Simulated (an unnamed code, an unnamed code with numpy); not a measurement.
# Band extrema and thermoelectric coefficients of BN, part 2 of 2

How do electrons and holes move in BN? Find the band edges, their curvature and the transport coefficients against doping.

unnamed code; DFT LDA, scalar-relativistic, plane waves, norm-conserving pseudopotentials.

So far, gap on the ground-state mesh (eV): step 2 (a first look on a coarse mesh) 4.23; step 3 (relaxing the structure) 4.06; step 4 (tighter thresholds) 4.06; step 5 (bands over the whole zone) 4.06. The relaxed cell has a = 2.489, c = 9.672 Å (conventional setting).

### 6. Search between mesh points

An extremum need not lie on a mesh point. Small steps around each candidate give slope and curvature, and a Newton step moves towards the true extremum.

File input.yaml:

```yaml
crystal:
  lattice:
    - [1.2443927207, 0.718450313, 3.2241317688]
    - [-1.2443927207, 0.718450313, 3.2241317688]
    - [0.0, -1.4369011039, 3.2241316623]
  atoms:
    - { symbol: B, position: [0.0002609157, 0.0002609157, 0.0002609157] }
    - { symbol: "N", position: [0.6673060843, 0.6673060843, 0.6673060843] }
kpoints:
  mp_grid: { grid: [12, 12, 12] }
hamiltonian:
  xc: lda
  pseudopotentials: { kind: nc }
scf:
  occupations: { method: gaussian, width: 0.01 }
  n_extra_bands: 8
output:
  eigenvalues: true
  eigenstates:
    kpoints:
      - [0.055555556, 0.388888889, -0.222222222]
      - [0.071986415, 0.372458029, -0.222222222]
      - [0.065041915, 0.398375248, -0.241194947]
      - [0.098126727, 0.431460061, -0.179651052]
      - [0.073881797, 0.383978386, -0.235637964]
      - [0.060466059, 0.370562648, -0.20880648]
      - [0.097276292, 0.407372881, -0.192119859]
      - [0.037071564, 0.347168153, -0.252324585]
      - [0.092365789, 0.425699122, -0.205535601]
      - [0.03216106, 0.365494394, -0.265740328]
      - [0.039124696, 0.405319748, -0.222222222]
      - [0.046069196, 0.37940253, -0.203249498]
      - [0.012984384, 0.346317717, -0.264793393]
      - [0.037229315, 0.393799392, -0.20880648]
      - [0.050645052, 0.40721513, -0.235637964]
      - [0.013834819, 0.370404897, -0.252324585]
      - [0.074039548, 0.430609625, -0.192119859]
      - [0.018745323, 0.352078656, -0.238908843]
      - [0.078950051, 0.412283384, -0.178704117]
checkpoint:
  read: start.run
  write: ck
  compress: false
  write_wavefunctions: false
  write_every: 100000
```

Launch:

```sh
$ dft run input.yaml --threads 4 --pin off --max-ram 9216MiB --backend cpu --events-out ev --progress --plain --runs-dir out
```

Output:

```text
[...]
Crystal: 2 atoms, lattice volume = 17.295 Å³
Basis set: ecut = 1142.878222 eV, 1505 PW (Γ), FFT grids on a1−a3, a2−a3, a3
Bands: 12, of which v1, the nominal top of the filled ones, is band 4 counted from 1 (3 counted from 0)
Symmetry: 6 space group operations
[...]
k-points: 189 of 1728 (time reversal used)
[...]
SCF iter   2: F=-365.214821 eV  HF=-365.214821 eV  |F-HF|=2.90e-12  |Δ(HF+E_count)|=   1.62e-9  Δρ=3.52e-7  dr2=6.54e-12  ethr=1.00e-12  ⟨swp⟩=5.7  Hψ=8572  notcnv=0
SCF 1 converged in 2 iterations: F = -365.214821 eV  dr2 = 6.54e-12
[...]
SCF converged after 2 iterations
Free energy (F): -365.214821 eV
[...]
Internal energy: -365.214821 eV  (E = F + TS)
E sigma→0 (E₀):  -365.214821 eV
Fermi energy:    6.877786 eV
[...]
--- Band table (eV; the first three rows and the last of 189) ---
  k-point 0: bands = [-12.8566, 0.8227, 3.5752, 3.5752, 10.0457, 16.6711, 16.6711, 18.0572, ... 4 higher]
  k-point 1: bands = [-12.7154, 0.9662, 3.0134, 3.3130, 10.3305, 16.6012, 17.2701, 17.5872, ... 4 higher]
  k-point 2: bands = [-12.2992, 1.3691, 1.6199, 2.6747, 11.0795, 16.2270, 16.5865, 18.8955, ... 4 higher]
  k-point 188: bands = [-12.4704, -1.6714, 3.5486, 3.5486, 15.2507, 16.5698, 16.5698, 17.7398, ... 4 higher]
```

Wall time 5.9 s (4 threads of AMD EPYC (Zen 3), shared host); peak memory 0.43 GiB; 21 s of CPU time.

### 7. Locating the extrema

input.yaml, the sections that differ from step 6:

```yaml
output:
  eigenvalues: true
  eigenstates:
    kpoints:
      - [0.018908144, 0.32934158, -0.282628999]
      - [0.024385097, 0.323864627, -0.282628999]
      - [0.022070263, 0.332503699, -0.288953241]
      - [0.033098534, 0.34353197, -0.268438609]
      - [0.025016891, 0.327704745, -0.287100913]
      - [0.020544978, 0.323232833, -0.278157085]
      - [0.032815056, 0.33550291, -0.272594878]
      - [0.012746813, 0.315434668, -0.29266312]
      - [0.031178221, 0.341611657, -0.277066792]
      - [0.011109978, 0.321543415, -0.297135034]
      - [0.01343119, 0.334818533, -0.282628999]
      - [0.015746024, 0.32617946, -0.276304758]
      - [0.004717753, 0.315151189, -0.296819389]
      - [0.012799397, 0.330978414, -0.278157085]
      - [0.017271309, 0.335450327, -0.287100913]
      - [0.005001231, 0.323180249, -0.29266312]
      - [0.025069474, 0.343248492, -0.272594878]
      - [0.006638066, 0.317071502, -0.288191206]
      - [0.026706309, 0.337139745, -0.268122964]
# crystal, kpoints, hamiltonian, scf, checkpoint: as in step 6
```

Output:

```text
[...]
Crystal: 2 atoms, lattice volume = 17.295 Å³
Basis set: ecut = 1142.878222 eV, 1505 PW (Γ), FFT grids on a1−a3, a2−a3, a3
Bands: 12, of which v1, the nominal top of the filled ones, is band 4 counted from 1 (3 counted from 0)
Symmetry: 6 space group operations
[...]
k-points: 189 of 1728 (time reversal used)
[...]
Fermi energy:    6.877786 eV
[...]
--- Band table (eV; the first three rows and the last of 189) ---
  k-point 0: bands = [-12.8566, 0.8227, 3.5752, 3.5752, 10.0457, 16.6711, 16.6711, 18.0572, ... 4 higher]
  k-point 1: bands = [-12.7154, 0.9662, 3.0134, 3.3130, 10.3305, 16.6012, 17.2701, 17.5872, ... 4 higher]
  k-point 2: bands = [-12.2992, 1.3691, 1.6199, 2.6747, 11.0795, 16.2270, 16.5865, 18.8955, ... 4 higher]
  k-point 188: bands = [-12.4704, -1.6714, 3.5486, 3.5486, 15.2507, 16.5698, 16.5698, 17.7398, ... 4 higher]
[key lines of the parts left out:]
SCF converged after 2 iterations
Free energy (F): -365.214821 eV
```

Run time: 5.8 s. Hardware: 4 threads; peak memory 0.43 GiB; 19 s of CPU time.

### 8. Effective masses

The curvature is taken from levels at small steps around each extremum, in 13 directions and at two step lengths.

input.yaml, the sections that differ from step 7:

```yaml
output:
  eigenvalues: true
  eigenstates:
    kpoints:
      - [0.0, -0.5, -0.5]
      - [0.00158441, -0.50158441, -0.5]
      - [0.000914759, -0.499085241, -0.501829519]
      - [0.004105092, -0.495894908, -0.495894908]
      - [0.00176718, -0.500473515, -0.501293666]
      - [0.000473515, -0.50176718, -0.498706334]
      - [0.004023086, -0.498217609, -0.497097262]
      - [-0.001782391, -0.504023086, -0.502902738]
      [... 98 more points cut here ...]
# crystal, kpoints, hamiltonian, scf, checkpoint: as in step 7
```

Output:

```text
[...]
Crystal: 2 atoms, lattice volume = 17.295 Å³
Basis set: ecut = 1142.878222 eV, 1505 PW (Γ), FFT grids on a1−a3, a2−a3, a3
Bands: 12, of which v1, the nominal top of the filled ones, is band 4 counted from 1 (3 counted from 0)
Symmetry: 6 space group operations
[...]
k-points: 189 of 1728 (time reversal used)
[...]
SCF iter   2: F=-365.214821 eV  HF=-365.214821 eV  |F-HF|=2.90e-12  |Δ(HF+E_count)|=   1.62e-9  Δρ=3.52e-7  dr2=6.54e-12  ethr=1.00e-12  ⟨swp⟩=5.7  Hψ=8572  notcnv=0
SCF 1 converged in 2 iterations: F = -365.214821 eV  dr2 = 6.54e-12
[...]
SCF converged after 2 iterations
Free energy (F): -365.214821 eV
[...]
Internal energy: -365.214821 eV  (E = F + TS)
E sigma→0 (E₀):  -365.214821 eV
Fermi energy:    6.877786 eV
[...]
--- Band table (eV; the first three rows and the last of 189) ---
  k-point 0: bands = [-12.8566, 0.8227, 3.5752, 3.5752, 10.0457, 16.6711, 16.6711, 18.0572, ... 4 higher]
  k-point 1: bands = [-12.7154, 0.9662, 3.0134, 3.3130, 10.3305, 16.6012, 17.2701, 17.5872, ... 4 higher]
  k-point 2: bands = [-12.2992, 1.3691, 1.6199, 2.6747, 11.0795, 16.2270, 16.5865, 18.8955, ... 4 higher]
  k-point 188: bands = [-12.4704, -1.6714, 3.5486, 3.5486, 15.2507, 16.5698, 16.5698, 17.7398, ... 4 higher]
```

The job ended after 8.2 s (4 threads; peak memory 0.43 GiB).

Numbers from this step:

- gap: 3.982 eV
- least direct gap at the extrema: 4.713 eV

Principal masses from central differences at 0.008 and 0.03 1/Å; none where several bands meet, where no mass tensor could be fitted or where the gap at the point is too small for a parabola. Band extrema:

```tsv
band	point	k1	k2	k3	valleys in the zone	degeneracy	E - E_VBM (eV)	direct gap there (eV)	m1 (m_e)	m2 (m_e)	m3 (m_e)	DOS mass of one valley (m_e)	conductivity mass (m_e)	non-parabolicity (1/eV)
conduction	F	0	-0.5	-0.5	3	1	3.982	5.355	0.218	0.914	2.47	0.789	0.493	-
valence	(0,0.31,-0.3)	0.0026	0.3101	-0.3033	6	1	0	4.713	0.597	0.61	15.3	1.77	0.887	-
```

Cartesian directions of the cell. Directional masses, by row:

```tsv
band	point	branch from the edge	offset from the edge (eV)	m along 100 (m_e)	m along 010 (m_e)	m along 001 (m_e)	m along 110 (m_e)	m along 101 (m_e)	m along 011 (m_e)	m along 111 (m_e)
conduction	F	1	0	0.295	0.715	0.769	0.243	0.327	0.569	0.255
valence	(0,0.31,-0.3)	1	0	0.659	0.626	3.74	0.675	0.734	0.844	0.642
```

The refined gap is 3.982 eV, 80 meV under the value on the ground-state mesh, which misses an extremum.

### 9. Transport from the interpolated bands

Boltzmann transport with one relaxation time: doping only moves the chemical potential, and τ drops out of the Seebeck and Hall coefficients.

This step: DFT LDA, scalar-relativistic, plane waves, norm-conserving pseudopotentials (unnamed code with numpy post-processing).

Numbers from this step:

```yaml
hole_density_of_states_mass_at_300_k: 5.83 m_e, all valleys
electron_density_of_states_mass_at_300_k: 1.67 m_e, all valleys; rough where light
gap_used: 3.982 eV
```

Rigid bands, constant relaxation time; rows that the mesh does not resolve are left out; y agrees with x. Transport, by row, the first 40 of 48 rows:

```tsv
T (K)	doping (cm^-3, + holes)	mu - E_VBM (eV)	S x (uV/K)	S z (uV/K)	sigma/tau x (1/(Ω m s))	sigma/tau z (1/(Ω m s))	kappa_e/tau x (W/(m K s))	kappa_e/tau z (W/(m K s))	S² sigma/tau x (W/(m K² s))	S² sigma/tau z (W/(m K² s))	R_H, B along z (cm³/C)	Lorenz number (1e-8 V²/K²)	conductivity mass (m_e)	minority/majority carriers	mean S with tau ~ 1/DOS (uV/K)
300	-1.00e21	4.186	-53.2	-51.8	6.20e19	3.24e19	4.35e14	2.26e14	1.76e11	8.68e10	-0.00162	2.34	0.541	1.70e-71	-28.9
300	-3.00e20	4.072	-104.9	-103.7	1.94e19	1.03e19	1.25e14	6.63e13	2.13e11	1.11e11	-0.00594	2.15	0.517	4.70e-69	-71.5
300	-1.00e20	4.014	-176.4	-175.8	6.57e18	3.52e18	3.93e13	2.08e13	2.04e11	1.09e11	-0.0182	1.99	0.508	1.30e-67	-135.4
300	-3.00e19	3.971	-270.5	-269.9	1.98e18	1.06e18	1.13e13	6.04e12	1.45e11	7.74e10	-0.0611	1.9	0.504	2.20e-66	-224.9
300	-1.00e19	3.94	-362.3	-361.6	6.63e17	3.55e17	3.73e12	1.99e12	8.70e10	4.65e10	-0.183	1.87	0.503	2.30e-65	-315
300	-3.00e18	3.908	-465	-464.3	1.99e17	1.07e17	1.11e12	5.94e11	4.30e10	2.30e10	-0.612	1.86	0.503	2.70e-64	-417.1
300	-1.00e18	3.879	-559.4	-558.7	6.63e16	3.56e16	3.71e11	1.98e11	2.08e10	1.11e10	-1.84	1.86	0.502	2.40e-63	-511.3
300	-1.00e17	3.819	-757.7	-756.9	6.63e15	3.56e15	3.70e10	1.98e10	3.81e9	2.04e9	-18.4	1.86	0.502	2.40e-61	-709.5
300	1.00e17	0.2112	894.6	897.4	4.28e15	7.63e14	1.94e10	3.53e9	3.43e9	6.14e8	59.1	1.51	0.907	2.50e-61	885.8
300	1.00e18	0.1516	696.2	699	4.28e16	7.63e15	1.94e11	3.53e10	2.07e10	3.73e9	5.91	1.51	0.907	2.40e-63	687.4
300	3.00e18	0.1232	601.5	604.4	1.28e17	2.29e16	5.81e11	1.06e11	4.65e10	8.36e9	1.97	1.51	0.907	2.70e-64	592.8
300	1.00e19	0.0918	497.8	500.6	4.28e17	7.63e16	1.94e12	3.54e11	1.06e11	1.91e10	0.591	1.51	0.907	2.40e-65	489.1
300	3.00e19	0.0628	403.2	406	1.28e18	2.29e17	5.85e12	1.07e12	2.09e11	3.77e10	0.197	1.52	0.907	2.60e-66	394.8
300	1.00e20	0.0296	299.8	302.6	4.28e18	7.64e17	1.98e13	3.62e12	3.84e11	6.99e10	0.0589	1.55	0.907	2.20e-67	292.2
300	3.00e20	-0.0051	206.2	209	1.28e19	2.30e18	6.22e13	1.14e13	5.44e11	1.00e11	0.0195	1.62	0.909	1.90e-68	200.3
300	1.00e21	-0.0609	108.6	111.5	4.23e19	7.71e18	2.38e14	4.41e13	4.99e11	9.57e10	0.00571	1.87	0.915	6.60e-70	104.6
600	-1.00e21	4.173	-102.4	-98.4	6.08e19	3.15e19	8.09e14	4.03e14	6.39e11	3.05e11	-0.00156	2.2	0.552	7.10e-36	-58.9
600	-3.00e20	4.047	-177.2	-174.4	1.90e19	9.99e18	2.31e14	1.18e14	5.95e11	3.04e11	-0.00567	2.02	0.53	2.70e-34	-129.6
600	-1.00e20	3.969	-261.7	-259.3	6.39e18	3.39e18	7.48e13	3.84e13	4.38e11	2.28e11	-0.0174	1.94	0.523	3.70e-33	-211.1
600	-3.00e19	3.899	-361.6	-359.4	1.93e18	1.02e18	2.21e13	1.14e13	2.52e11	1.32e11	-0.0585	1.9	0.52	4.70e-32	-309.6
600	-1.00e19	3.84	-455.2	-453	6.43e17	3.41e17	7.35e12	3.78e12	1.33e11	7.00e10	-0.176	1.89	0.519	4.50e-31	-402.7
600	-3.00e18	3.777	-558.5	-556.3	1.93e17	1.02e17	2.20e12	1.13e12	6.02e10	3.17e10	-0.586	1.89	0.519	5.00e-30	-505.9
600	-1.00e18	3.72	-653.1	-650.9	6.44e16	3.42e16	7.33e11	3.77e11	2.74e10	1.45e10	-1.76	1.89	0.519	4.50e-29	-600.4
600	-1.00e17	3.601	-851.5	-849.3	6.44e15	3.42e15	7.33e10	3.77e10	4.67e9	2.46e9	-17.6	1.89	0.519	4.50e-27	-798.7
600	1.00e17	0.4648	956.6	961.7	4.20e15	7.71e14	3.74e10	7.30e9	3.85e9	7.13e8	56.3	1.49	0.921	4.50e-27	948.8
600	1.00e18	0.3457	758.2	763.3	4.20e16	7.71e15	3.74e11	7.30e10	2.42e10	4.49e9	5.63	1.49	0.921	4.50e-29	750.4
600	3.00e18	0.2889	663.5	668.6	1.26e17	2.31e16	1.12e12	2.19e11	5.55e10	1.03e10	1.88	1.49	0.921	5.00e-30	655.7
600	1.00e19	0.2264	559.8	564.9	4.20e17	7.71e16	3.75e12	7.31e11	1.32e11	2.46e10	0.563	1.49	0.922	4.50e-31	552
600	3.00e19	0.1691	465.2	470.2	1.26e18	2.32e17	1.13e13	2.20e12	2.73e11	5.12e10	0.188	1.5	0.922	5.00e-32	457.4
600	1.00e20	0.1048	361.5	366.6	4.20e18	7.72e17	3.79e13	7.40e12	5.49e11	1.04e11	0.0562	1.51	0.922	4.30e-33	353.8
600	3.00e20	0.0422	267.2	272.4	1.26e19	2.32e18	1.16e14	2.28e13	8.97e11	1.72e11	0.0186	1.55	0.924	4.30e-34	259.5
600	1.00e21	-0.0418	165.4	171.1	4.15e19	7.76e18	4.19e14	8.28e13	1.14e12	2.27e11	0.00546	1.69	0.931	2.50e-35	157.6
900	-1.00e21	4.15	-145.3	-136.5	5.91e19	3.00e19	1.15e15	5.24e14	1.25e12	5.59e11	-0.00147	2.12	0.57	7.40e-24	-86.8
900	-3.00e20	4.005	-229.7	-223.1	1.84e19	9.51e18	3.37e14	1.58e14	9.69e11	4.73e11	-0.00534	2	0.548	1.60e-22	-170.8
900	-1.00e20	3.904	-318.1	-312.1	6.19e18	3.22e18	1.11e14	5.25e13	6.26e11	3.14e11	-0.0164	1.95	0.542	1.80e-21	-258.4
900	-3.00e19	3.805	-419.5	-413.8	1.86e18	9.72e17	3.30e13	1.57e13	3.28e11	1.66e11	-0.055	1.93	0.54	2.10e-20	-359.5
900	-1.00e19	3.718	-513.5	-507.8	6.22e17	3.24e17	1.10e13	5.23e12	1.64e11	8.37e10	-0.165	1.93	0.539	1.90e-19	-453.4
900	-3.00e18	3.624	-617.1	-611.4	1.87e17	9.74e16	3.29e12	1.57e12	7.10e10	3.64e10	-0.552	1.92	0.539	2.20e-18	-556.8
900	-1.00e18	3.538	-711.7	-706	6.22e16	3.25e16	1.10e12	5.22e11	3.15e10	1.62e10	-1.66	1.92	0.539	2.00e-17	-651.4
900	-1.00e17	3.36	-910.1	-904.4	6.22e15	3.25e15	1.10e11	5.22e10	5.15e9	2.66e9	-16.6	1.92	0.539	2.00e-15	-849.8
```

Mean of the diagonal. Table of Seebeck coefficient by p-type doping:

```tsv
p-type doping (cm^-3)	300 K (μV/K)	600 K (μV/K)	900 K (μV/K)
1.0e17	896	958	996
1.0e18	697	760	798
3.0e18	602	665	703
1.0e19	499	562	599
3.0e19	404	467	505
1.0e20	301	363	401
3.0e20	207	269	307
1.0e21	110	167	204
```

The density of states has structure finer than the step of the table below, so its rows give means over 0.2 eV, whole bins alone (the curve runs from -1.5 to 5.46 eV). Peaks (eV: height): -1.42: 0.788, 5.18: 0.776.

The density of states by energy, zero at the valence-band maximum; means over each step:

energy (eV), density of states (states/eV/cell) and a bar:
```
     -1.4      0.705 ##############################
     -1.2      0.569 ########################
     -1.0      0.576 ########################
     -0.8      0.592 #########################
     -0.6      0.558 ########################
     -0.4      0.407 #################
     -0.2      0.335 ##############
      0.0      0.141 ######
      0.2      0.000 
      0.4      0.000 
      0.6      0.000 
      0.8      0.000 
      1.0      0.000 
      1.2      0.000 
      1.4      0.000 
      1.6      0.000 
      1.8      0.000 
      2.0      0.000 
      2.2      0.000 
      2.4      0.000 
      2.6      0.000 
      2.8      0.000 
      3.0      0.000 
      3.2      0.000 
      3.4      0.000 
      3.6      0.000 
      3.8      0.000 
      4.0      0.036 ##
      4.2      0.140 ######
      4.4      0.271 ############
      4.6      0.536 #######################
      4.8      0.560 ########################
      5.0      0.586 #########################
      5.2      0.676 #############################
```

Settings: bands on 18×18×18 points, 3252 star functions (5 a point), sums on 112×112×112; no shift of the gap.

The thermal density-of-states mass of electrons, 1.7 mₑ, agrees with 1.6 mₑ from the curvature and the valley count.

### 10. Summary of results

| Property | Result |
| --- | --- |
| gap | 3.982 eV, indirect |
| valence-band maximum | k = (0, 0.31, -0.3) |
| conduction-band minimum | F |
| electron masses (mₑ) | 0.218, 0.914, 2.47 |
| electron valleys | 3 |
| hole masses (mₑ) | 0.597, 0.61, 15.3 |
| hole valleys | 6 |
| Seebeck coefficient at 300 K, n-type 1e19 cm⁻³ (x, y, z) | -362, -362, -362 µV/K |
| Seebeck coefficient at 300 K, p-type 1e19 cm⁻³ (x, y, z) | 498, 498, 501 µV/K |

In words: BN has an indirect gap of 3.98 eV at this level, from k = (0, 0.31, -0.3) to F, with conductivity masses of 0.49 mₑ (from the curvature) for electrons and 0.89 mₑ for holes. The conduction valley is strongly anisotropic: its heaviest mass is 11 times its lightest. At 1e20 cm⁻³ and 300 K the power factor over τ is larger for holes, by a factor of 1.6; equal relaxation times are assumed, which favours heavy bands. Between 1e17 and 1e18 cm⁻³ the Seebeck coefficient of holes falls by 198 µV/K, the (k/e) ln 10 = 198 µV/K a decade of a non-degenerate gas. At 300 K and 1e18 cm⁻³ the holes give a Lorenz number of 1.51e-8 V²/K², against 1.86e-8 for one parabolic band: bands that are flat along one direction or narrow against kT pull it down (1.49e-8 in two dimensions). Semilocal functionals usually give gaps that are too small, and light masses that are too light along with them. A valley off the symmetry points is so flat that its masses mean little at room temperature.

[Launcher and loader lines and one remark on files are left out of these logs.]

[Logs are printed without paths, hosts, clocks, repeated set-up lines and the standing remarks that a program may print on its own settings, such as how far it seeks lower states.]

[Hosts, paths, dates, database ids (printed as entryN), source tags and the programs' standing remarks are cut or masked in the printed files.]
